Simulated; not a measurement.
## Band gap of NaTaO3 (Pnma) from density functionals to GW

Wanted: a ladder of band gaps for NaTaO3 (Pnma), from density functionals to G0W0.

Calculated with an electronic-structure code; density functionals, hybrids and G0W0, plane waves, PAW.

### 1. Set-up

It takes space group Pnma (No. 62, orthorhombic). Conventional cell: a = 5.521 Å, b = 7.789 Å, c = 5.477 Å, α = 90.00°, β = 90.00°, γ = 90.00°. Na has 9 O at 2.42 to 2.94 Å nearest. Nearest to Ta lie 6 O at 1.98 Å. O has 2 Ta at 1.98 Å and 3 Na at 2.42 to 2.94 Å nearest. O has 2 Ta at 1.98 Å and 3 Na at 2.43 to 2.74 Å nearest. Farther neighbours and most contacts between anions are not listed.

The cell and positions come from the Crystallography Open Database and are kept as given unless a step says otherwise. Spin-orbit coupling is left out unless a step names it. The default PAW set here is soft_2. Its files were made with PBE.

### 2. LDA on the 4×4×4 mesh

Levels along a band path and on the mesh show where this functional puts the band edges.

This step: DFT, LDA, plane waves, PAW.

Input file input.yaml:

```yaml
crystal:
  lattice:
    - [5.5212, 0.0, 0.0]
    - [0.0, 7.789, 0.0]
    - [0.0, 0.0, 5.4768]
  atoms:
    - { symbol: Na, position: [0.518, 0.25, 0.0023] }
    - { symbol: Na, position: [0.482, 0.75, 0.9977] }
    - { symbol: Na, position: [0.982, 0.75, 0.5023] }
    - { symbol: Na, position: [0.018, 0.25, 0.4977] }
    - { symbol: Ta, position: [0.0, 0.0, 0.0] }
    - { symbol: Ta, position: [0.0, 0.5, 0.0] }
    - { symbol: Ta, position: [0.5, 0.0, 0.5] }
    - { symbol: Ta, position: [0.5, 0.5, 0.5] }
    - { symbol: O, position: [0.9899, 0.25, 0.9384] }
    - { symbol: O, position: [0.0101, 0.75, 0.0616] }
    - { symbol: O, position: [0.5101, 0.75, 0.4384] }
    - { symbol: O, position: [0.4899, 0.25, 0.5616] }
    - { symbol: O, position: [0.2845, 0.031, 0.2143] }
    - { symbol: O, position: [0.7155, 0.531, 0.7857] }
    - { symbol: O, position: [0.2155, 0.969, 0.7143] }
    - { symbol: O, position: [0.7845, 0.469, 0.2857] }
    - { symbol: O, position: [0.7155, 0.969, 0.7857] }
    - { symbol: O, position: [0.2845, 0.469, 0.2143] }
    - { symbol: O, position: [0.7845, 0.031, 0.2857] }
    - { symbol: O, position: [0.2155, 0.531, 0.7143] }
kpoints:
  mp_grid: { grid: [4, 4, 4] }
  band_path:
    path:
      - [[0.0, 0.0, 0.0], [0.5, 0.0, 0.0], [0.5, 0.5, 0.0], [0.0, 0.5, 0.0], [0.0, 0.0, 0.0], [0.0, 0.0, 0.5], [0.5, 0.0, 0.5], [0.5, 0.5, 0.5], [0.0, 0.5, 0.5], [0.0, 0.0, 0.5]]
      - [[0.5, 0.0, 0.0], [0.5, 0.0, 0.5]]
      - [[0.0, 0.5, 0.0], [0.0, 0.5, 0.5]]
      - [[0.5, 0.5, 0.0], [0.5, 0.5, 0.5]]
    npoints: 10
hamiltonian:
  xc: lda
scf:
  occupations: { method: fermi_dirac, width: 0.02 }
  n_extra_bands: 10
output:
  eigenvalues: true
```

Launch:

```
$ dft run input.yaml --threads 16 --pin off --max-ram 82944MiB --backend cuda --events-out ev --progress --plain --runs-dir out --devices 1 --max-vram 78GiB
```

Numbers of over 12 decimals in the logs are rounded to 6 here.

Output:

```text
scf.n_extra_bands = 10 over 80 filled bands (N_el = 160.0): the run solves 90 bands
GPUs: using 1 of 1 available (devices: 1).
Engine: dft, aarch64-unknown-linux-gnu
Pseudopotentials: kind: paw
Pseudopotential: Na, paw, valence charge 9, recommended cutoff 420 eV (normal), Na.paw
Pseudopotential: Ta, paw, valence charge 13, recommended cutoff 420 eV (normal), Ta.paw
Pseudopotential: O, paw, valence charge 6, recommended cutoff 420 eV (normal), O.paw
Functional definition: SPW92
  exchange = slater_x
  correlation = pw_c
device memory: the entry about to start is reckoned to put 6.0 GiB on a device that reports 182.5 GiB free (of which the cap on the GPU budget leaves the run 78.0 GiB)
GPU FFT provider: cuFFT
GPU libraries: cuBLAS 13.8.1, cuFFT 12.4.0, cuSOLVER 12.3.2
GPU matrix products: emulated (plane waves: as basis.precision tells), large ones in fixed point in workspaces of 1.00 GiB
Crystal: 20 atoms, lattice volume = 235.528 Å³
Basis set: ecut = 420 eV, 4555 PW (Γ)
Bands: 90, of which v1, the nominal top of the filled ones, is band 80 counted from 1 (79 counted from 0)
Symmetry: 8 space group operations
Space group: Pnma (ITA 62), of the structure as read, at distance tolerance 6.2e-5 Å
k-points: 27 of 64
Non-local potential: Na, projectors of the file, l = 0: 3, l = 1: 2, l = 2: 1
Non-local potential: Ta, projectors of the file, l = 0: 3, l = 1: 2, l = 2: 2, l = 3: 1
Non-local potential: O, projectors of the file, l = 0: 2, l = 1: 2, l = 2: 1
PAW form: soft (Blöchl's): semilocal exchange-correlation on the pseudo side does not see the compensation charge
PAW frozen core: Na, regenerated for the run's functional, and the local potential with it (the file was generated under x = pbe(κ = 0.804, μ = 0.219515), c = pbe(β = 0.066725))
PAW frozen core: Ta, regenerated for the run's functional, and the local potential with it (the file was generated under x = pbe(κ = 0.804, μ = 0.219515), c = pbe(β = 0.066725))
PAW frozen core: O, regenerated for the run's functional, and the local potential with it (the file was generated under x = pbe(κ = 0.804, μ = 0.219515), c = pbe(β = 0.066725))
PAW one-centre angular grid: Na, 110 points (default); XC on 64 Gauss nodes
PAW one-centre angular grid: Ta, 590 points (default); XC on 64 Gauss nodes
PAW one-centre angular grid: O, 110 points (default); XC on 64 Gauss nodes
Initial density: superposition of atomic densities (neutral atoms: chi_scale 0, normalization atom), corrected by the library's trained network
Initial wavefunctions: pseudopotential atomic-orbital guess
GPU buffer pool allocated for 86400 grid points (all kernels)
GPU transforms: local potential and band sums: pruned to the plane-wave sphere, on 40×54×40
Functional: x = slater, c = lda
SCF iter   1: F=—  HF=-51284.306428 eV  |F-HF|=—  |Δ(HF+E_count)|=         —  Δρ=2.08e-2  dr2=9.57e-1  ethr=1.77e-3  ⟨swp⟩=6.0  Hψ=9741  notcnv=0
preconditioner: auto → Resta (q_TF=auto, 2.558 Å⁻¹)  ε∞=4.9  [insulator: Δε(μ)=2.254 eV  Ē_g=13.348 eV  σ=0.020 eV  W_gap=1.00  n_scr=62 (ndim 8)  ℏωp=26.5 eV  f_vac=0.021  D(μ)=0.00/eV (n_scr^D=0)  ε∞_Penn≈4.9]
SCF iter   2: F=—  HF=-51284.082428 eV  |F-HF|=—  |Δ(HF+E_count)|=   2.24e-1  Δρ=6.49e-3  dr2=4.70e-2  ethr=5.98e-4  ⟨swp⟩=2.3  Hψ=4251  notcnv=0
SCF iter   3: F=—  HF=-51284.070470 eV  |F-HF|=—  |Δ(HF+E_count)|=   1.20e-2  Δρ=2.28e-3  dr2=7.10e-3  ethr=2.94e-5  ⟨swp⟩=2.1  Hψ=3908  notcnv=0
SCF iter   4: F=—  HF=-51284.067936 eV  |F-HF|=—  |Δ(HF+E_count)|=   2.53e-3  Δρ=5.11e-4  dr2=5.60e-4  ethr=4.44e-6  ⟨swp⟩=2.0  Hψ=3893  notcnv=0
SCF iter   5: F=—  HF=-51284.068381 eV  |F-HF|=—  |Δ(HF+E_count)|=   4.46e-4  Δρ=1.08e-4  dr2=3.80e-5  ethr=3.50e-7  ⟨swp⟩=2.5  Hψ=4534  notcnv=0
SCF iter   6: F=—  HF=-51284.068300 eV  |F-HF|=—  |Δ(HF+E_count)|=   8.17e-5  Δρ=5.52e-5  dr2=6.33e-6  ethr=2.38e-8  ⟨swp⟩=2.0  Hψ=3360  notcnv=0
SCF iter   7: F=—  HF=-51284.068298 eV  |F-HF|=—  |Δ(HF+E_count)|=   1.28e-6  Δρ=2.38e-5  dr2=1.17e-6  ethr=3.95e-9  ⟨swp⟩=2.0  Hψ=3726  notcnv=0
SCF iter   8: F=-51284.068298 eV  HF=-51284.068298 eV  |F-HF|=3.87e-8  |Δ(HF+E_count)|=   2.50e-7  Δρ=5.48e-6  dr2=6.55e-8  ethr=6.25e-11  ⟨swp⟩=2.6  Hψ=7105  notcnv=0
SCF 1 converged in 8 iterations: F = -51284.068298 eV  dr2 = 6.55e-8
[...]
device memory: the entry about to start is reckoned to put 23.8 GiB on a device that reports 182.5 GiB free (of which the cap on the GPU budget leaves the run 78.0 GiB)
NSCF: frozen V_eff on 124 k-points, pencils in batches of 32, up to order 396
SCF converged after 8 iterations
Free energy (F): -51284.068298 eV
Harris-Foulkes:  -51284.068298 eV  (|F-HF|=3.87e-8)
Internal energy: -51284.068298 eV  (E = F + TS)
E sigma→0 (E₀):  -51284.068298 eV
Fermi energy:    8.808134 eV
--- Per-component energies (eV) ---
  E_band       = -1602.102926
  E_kinetic    = 4030.230370
  E_local      = -11554.257884  (includes V_loc(G=0)·N_el)
  E_nonlocal   = 1144.877659
  E_hartree    = 3992.351232
  E_xc         = -1887.890179
  E_vxc        = -2130.896490  (∫ρ·V_xc dr)
  E_paw        = -35341.456006  (= ΣΔE_a)
  E_vpaw       = -1076.782217  (= ΣTr[D̂ρ^β])
  E_aug_tail   = 0.029808  (compensation charges beyond the density's cutoff)
  E_ewald      = -11670.715527
  E_core_change = 2.762229  (= ΣΔE_core)
  E_smearing   = -0.000000  (= −TS)
  E_closure    = 0.000000  (closes the sum)
  Σ components = -51284.068298   (vs F -51284.068298, Δ=0.00e0)
--- Band table (eV; the first three rows and the last of 27) ---
  k-point 0: bands = [... 76 lower, 7.3158, 7.3738, 7.4426, 7.5119, 10.1026, 10.1028, 10.1904, 10.2655, ... 6 higher]
  k-point 1: bands = [... 76 lower, 7.2866, 7.3283, 7.3639, 7.4688, 10.5679, 10.6127, 10.9265, 10.9945, ... 6 higher]
  k-point 2: bands = [... 76 lower, 7.0386, 7.0386, 7.1944, 7.1944, 11.5508, 11.5508, 11.5778, 11.5778, ... 6 higher]
  k-point 26: bands = [... 76 lower, 7.0919, 7.0919, 7.0919, 7.0919, 11.5557, 11.5557, 11.5557, 11.5557, ... 6 higher]
```

The job ended after 2 s (1 × NVIDIA GB200 (shared by 2 runs) with 16 threads of Arm Neoverse V2, shared host; peak memory 1.1 GiB).

Numbers from this step:

```
filled bands         : 80
gap                  : 2.591 eV
valence top at       : Γ
conduction bottom at : Γ
least direct gap     : 2.591 eV
```

Over mesh and path the gap is 2.591 eV, direct, at k = Γ.

### 3. LDA+SOC on the 4×4×4 mesh

This run has two-component orbitals with spin-orbit coupling.

This step: DFT, LDA with spin-orbit coupling, plane waves, PAW.

input.yaml, the sections that differ from step 2:

```yaml
kpoints:
  mp_grid: { grid: [4, 4, 4] }
  band_path:
    path:
      - [0.0, 0.0, 0.0]
      - [0.5, 0.0, 0.0]
      - [0.5, 0.5, 0.0]
      - [0.0, 0.5, 0.0]
      - [0.0, 0.0, 0.5]
      - [0.5, 0.0, 0.5]
      - [0.5, 0.5, 0.5]
      - [0.0, 0.5, 0.5]
    npoints: 1
scf:
  occupations: { method: fixed }
  n_extra_bands: 20
magnetization:
  noncollinear: true
  spin_orbit: true
# crystal, hamiltonian, output: as in step 2
```

Output:

```text
[...]
GPUs: using 1 of 1 available (devices: 1).
[...]
non-collinear run that drives no moment, with spin-orbit: no starting moment large enough to seed its density (crystal.atoms[].spin), no starting occupations that ask for one, no magnetisation constraint and no magnetic field, so the semilocal B_xc is pinned to zero
concurrent solve slots: 14 of 16 are kept, ahead of what memory takes: no pass of the eigensolver takes more rounds on 14
[...]
Crystal: 20 atoms, lattice volume = 235.528 Å³
Basis set: ecut = 420 eV, 4555 PW (Γ)
Bands: 180, of which v1, the nominal top of the filled ones, is band 160 counted from 1 (159 counted from 0)
Symmetry: 8 space group operations + 8 with time reversal
[...]
k-points: 27 of 64
Projection manifold: j_resolved (fully-relativistic pseudo-atomic orbitals)
[...]
SCF iter   1: F=—  HF=-51373.226337 eV  |F-HF|=—  |Δ(HF+E_count)|=         —  Δρ=6.62e-2  dr2=6.71e0  dr2_m=0.00e0 (ungated)  ethr=3.10e-3  |M|=0.00e0 ∫|m|=0.00e0 μB  |m|>n=0.0e0 m-floor=0.0e0 τ_xc=0.0e0  β_m=0.30  ⟨swp⟩=4.3  Hψ=10339  notcnv=0  defer=360
[...]
spin=Noncollinear: Resta preconditioning applied to the charge; magnetization (m_x, m_y, m_z) channels mix plain (no charge-response kernel on spin).
SCF iter   2: F=—  HF=-51371.849696 eV  |F-HF|=—  |Δ(HF+E_count)|=    1.38e0  Δρ=4.56e-2  dr2=3.15e0  dr2_m=0.00e0 (ungated)  ethr=3.10e-3  |M|=0.00e0 ∫|m|=0.00e0 μB  |m|>n=0.0e0 m-floor=0.0e0 τ_xc=0.0e0  β_m=0.57  ⟨swp⟩=2.0  Hψ=3213  notcnv=0  defer=350
[...]
SCF iter   4: F=—  HF=-51370.764329 eV  |F-HF|=—  |Δ(HF+E_count)|=   8.58e-2  Δρ=3.92e-3  dr2=3.59e-2  dr2_m=0.00e0 (ungated)  ethr=1.97e-4  |M|=0.00e0 ∫|m|=0.00e0 μB  |m|>n=0.0e0 m-floor=0.0e0 τ_xc=0.0e0  β_m=0.65  ⟨swp⟩=2.0  Hψ=3599  notcnv=0  defer=428
[...]
SCF 1 converged in 10 iterations: F = -51370.754362 eV  dr2 = 8.87e-8
[...]
SCF converged after 10 iterations
[...]
```

Run time: 4.7 s. Hardware: 1 × NVIDIA GB200 (shared by 2 runs) with 16 threads; peak memory 1.6 GiB; 19 s of CPU time.

This step gave:

* gap: 2.473 eV
* valence top at: Γ
* conduction bottom at: Γ
* least direct gap: 2.473 eV

Over mesh and listed points the gap is 2.473 eV, direct, at k = Γ. LDA+SOC against LDA: 2.473 − 2.591 = −0.118 eV, with the same mesh, set of files (read in its fully relativistic form for the spin-orbit run) and cutoff, and both edges at the same k points. The spin-orbit run sees mesh and listed points alone, so its gap is an upper bound: the coupling can move an edge off these points, and the change over the zone, its sign included where it is small, is not known.

### 4. HSE06 on the 4×2×4 mesh

HSE06 mixes in a quarter of exact exchange at short range.

This step: DFT, HSE06, plane waves, PAW.

input.yaml, as its differences from that of step 3:

```diff
@@ -27,3 +27,3 @@
 kpoints:
-  mp_grid: { grid: [4, 4, 4] }
+  mp_grid: { grid: [4, 2, 4] }
   band_path:
@@ -40,9 +40,6 @@
 hamiltonian:
-  xc: lda
+  xc: hse06
 scf:
   occupations: { method: fixed }
-  n_extra_bands: 20
-magnetization:
-  noncollinear: true
-  spin_orbit: true
+  n_extra_bands: 10
 output:
```

Output:

```text
[...]
GPUs: using 1 of 1 available (devices: 1).
[...]
davidson cushion auto → on  (no smearing: the cushion is to keep the highest requested band from converging to the state above it; pin scf.eigensolver.cushion to override)
[...]
Crystal: 20 atoms, lattice volume = 235.528 Å³
Basis set: ecut = 420 eV, 4555 PW (Γ)
[...]
Stability not checked: this state was not tested for a lower state beside it, because the functional holds exact exchange (a hybrid, or Hartree-Fock), whose exchange loop this test does not read (fock_operator; see scf.lower_state_search)
Free energy (F): -52507.946581 eV
Frozen-core exchange: fock
[...]
Internal energy: -52507.946581 eV  (E = F + TS)
E sigma→0 (E₀):  -52507.946581 eV
Fermi energy:    6.805863 eV
[...]
--- Band table (eV; the first three rows and the last of 18) ---
[...]
```

Elapsed: 18 s, on 1 × NVIDIA GB200 (shared by 2 runs) with 16 threads; peak memory 2.3 GiB; 2.8 min of CPU time.

This step gave:

```yaml
gap: 4.126 eV
valence_top_at: Γ
conduction_bottom_at: Γ
least_direct_gap: 4.126 eV
exact_exchange_fraction: 0.25
```

Over mesh and listed points the gap is 4.126 eV, direct, at k = Γ. HSE06 against LDA: 4.126 − 2.591 = +1.535 eV. The runs also differ in mesh (4×4×4 and 4×2×4), so how much of this comes from the functional alone is not known.

### 5. HSE06+SOC on the 4×2×4 mesh

This step: DFT, HSE06 with spin-orbit coupling, plane waves, PAW.

input.yaml, as its differences from that of step 4:

```diff
@@ -43,3 +43,6 @@
   occupations: { method: fixed }
-  n_extra_bands: 10
+  n_extra_bands: 20
+magnetization:
+  noncollinear: true
+  spin_orbit: true
 output:
```

Output:

```text
[...]
GPUs: using 1 of 1 available (devices: 1).
[...]
Crystal: 20 atoms, lattice volume = 235.528 Å³
Basis set: ecut = 420 eV, 4555 PW (Γ)
Bands: 180, of which v1, the nominal top of the filled ones, is band 160 counted from 1 (159 counted from 0)
Symmetry: 8 space group operations + 8 with time reversal
[...]
k-points: 18 of 32
Projection manifold: j_resolved (fully-relativistic pseudo-atomic orbitals)
[...]
SCF iter   2: F=—  HF=-52597.650122 eV  |F-HF|=—  |Δ(HF+E_count)|=    2.19e0  Δρ=4.27e-2  dr2=2.40e0  dr2_m=0.00e0 (ungated)  ethr=5.95e-3  |M|=0.00e0 ∫|m|=0.00e0 μB  |m|>n=0.0e0 m-floor=0.0e0 τ_xc=0.0e0  β_m=0.40  ⟨swp⟩=3.4  Hψ=7778  notcnv=0  defer=4
[...]
hybrid outer 1: dexx = +7.686e-2 eV, tail = 1.47e-4 eV
[...]
SCF 3 converged in 4 iterations: F = -52527.941505 eV  dr2 = 5.50e-8
[...]
```

Wall time 1.7 min (1 × NVIDIA GB200 (shared by 2 runs) with 16 threads); peak memory 5.3 GiB.

This step gave:

| Item | Value |
| --- | --- |
| gap | 4.018 eV |
| valence top at | Γ |
| conduction bottom at | Γ |
| least direct gap | 4.018 eV |
| exact-exchange fraction | 0.25 |

Over mesh and listed points the gap is 4.018 eV, direct, at k = Γ. HSE06+SOC against HSE06: 4.018 − 4.126 = −0.108 eV, with the same mesh, set of files (read in its fully relativistic form for the spin-orbit run) and cutoff, and both edges at the same k points. The spin-orbit run sees mesh and listed points alone, so its gap is an upper bound: the coupling can move an edge off these points, and the change over the zone, its sign included where it is small, is not known.

(Continued in part 2 of 2.)

[Paths, hosts, dates, memory and timing lines, banners, echoed tables and standing remarks are left out of the program output.]

[Logs are printed without paths, hosts, clocks, repeated set-up lines and the standing remarks that a program may print on its own settings, such as how far it seeks lower states.]

[Runs of the session that timed out or met a known fault of the program may be left out.]

[Cells called generated may have been cut or substituted from an entry of the Crystallography Open Database or the Materials Project.]

[Hosts, paths, dates, database ids (printed as entryN), source tags and the programs' standing remarks are cut or masked in the printed files.]

[Where an RPA ε∞ is given, it is that of the G0W0 mesh and is not shown converged in it. Names of k-points follow the symmetry that the program found, which can be lower than the space group named. Band edges on a path are those of the sampled points; other points can move an edge, and change direct to indirect where valleys lie close.]

[Hybrid gaps are those of their k-mesh and are not shown converged in it.]
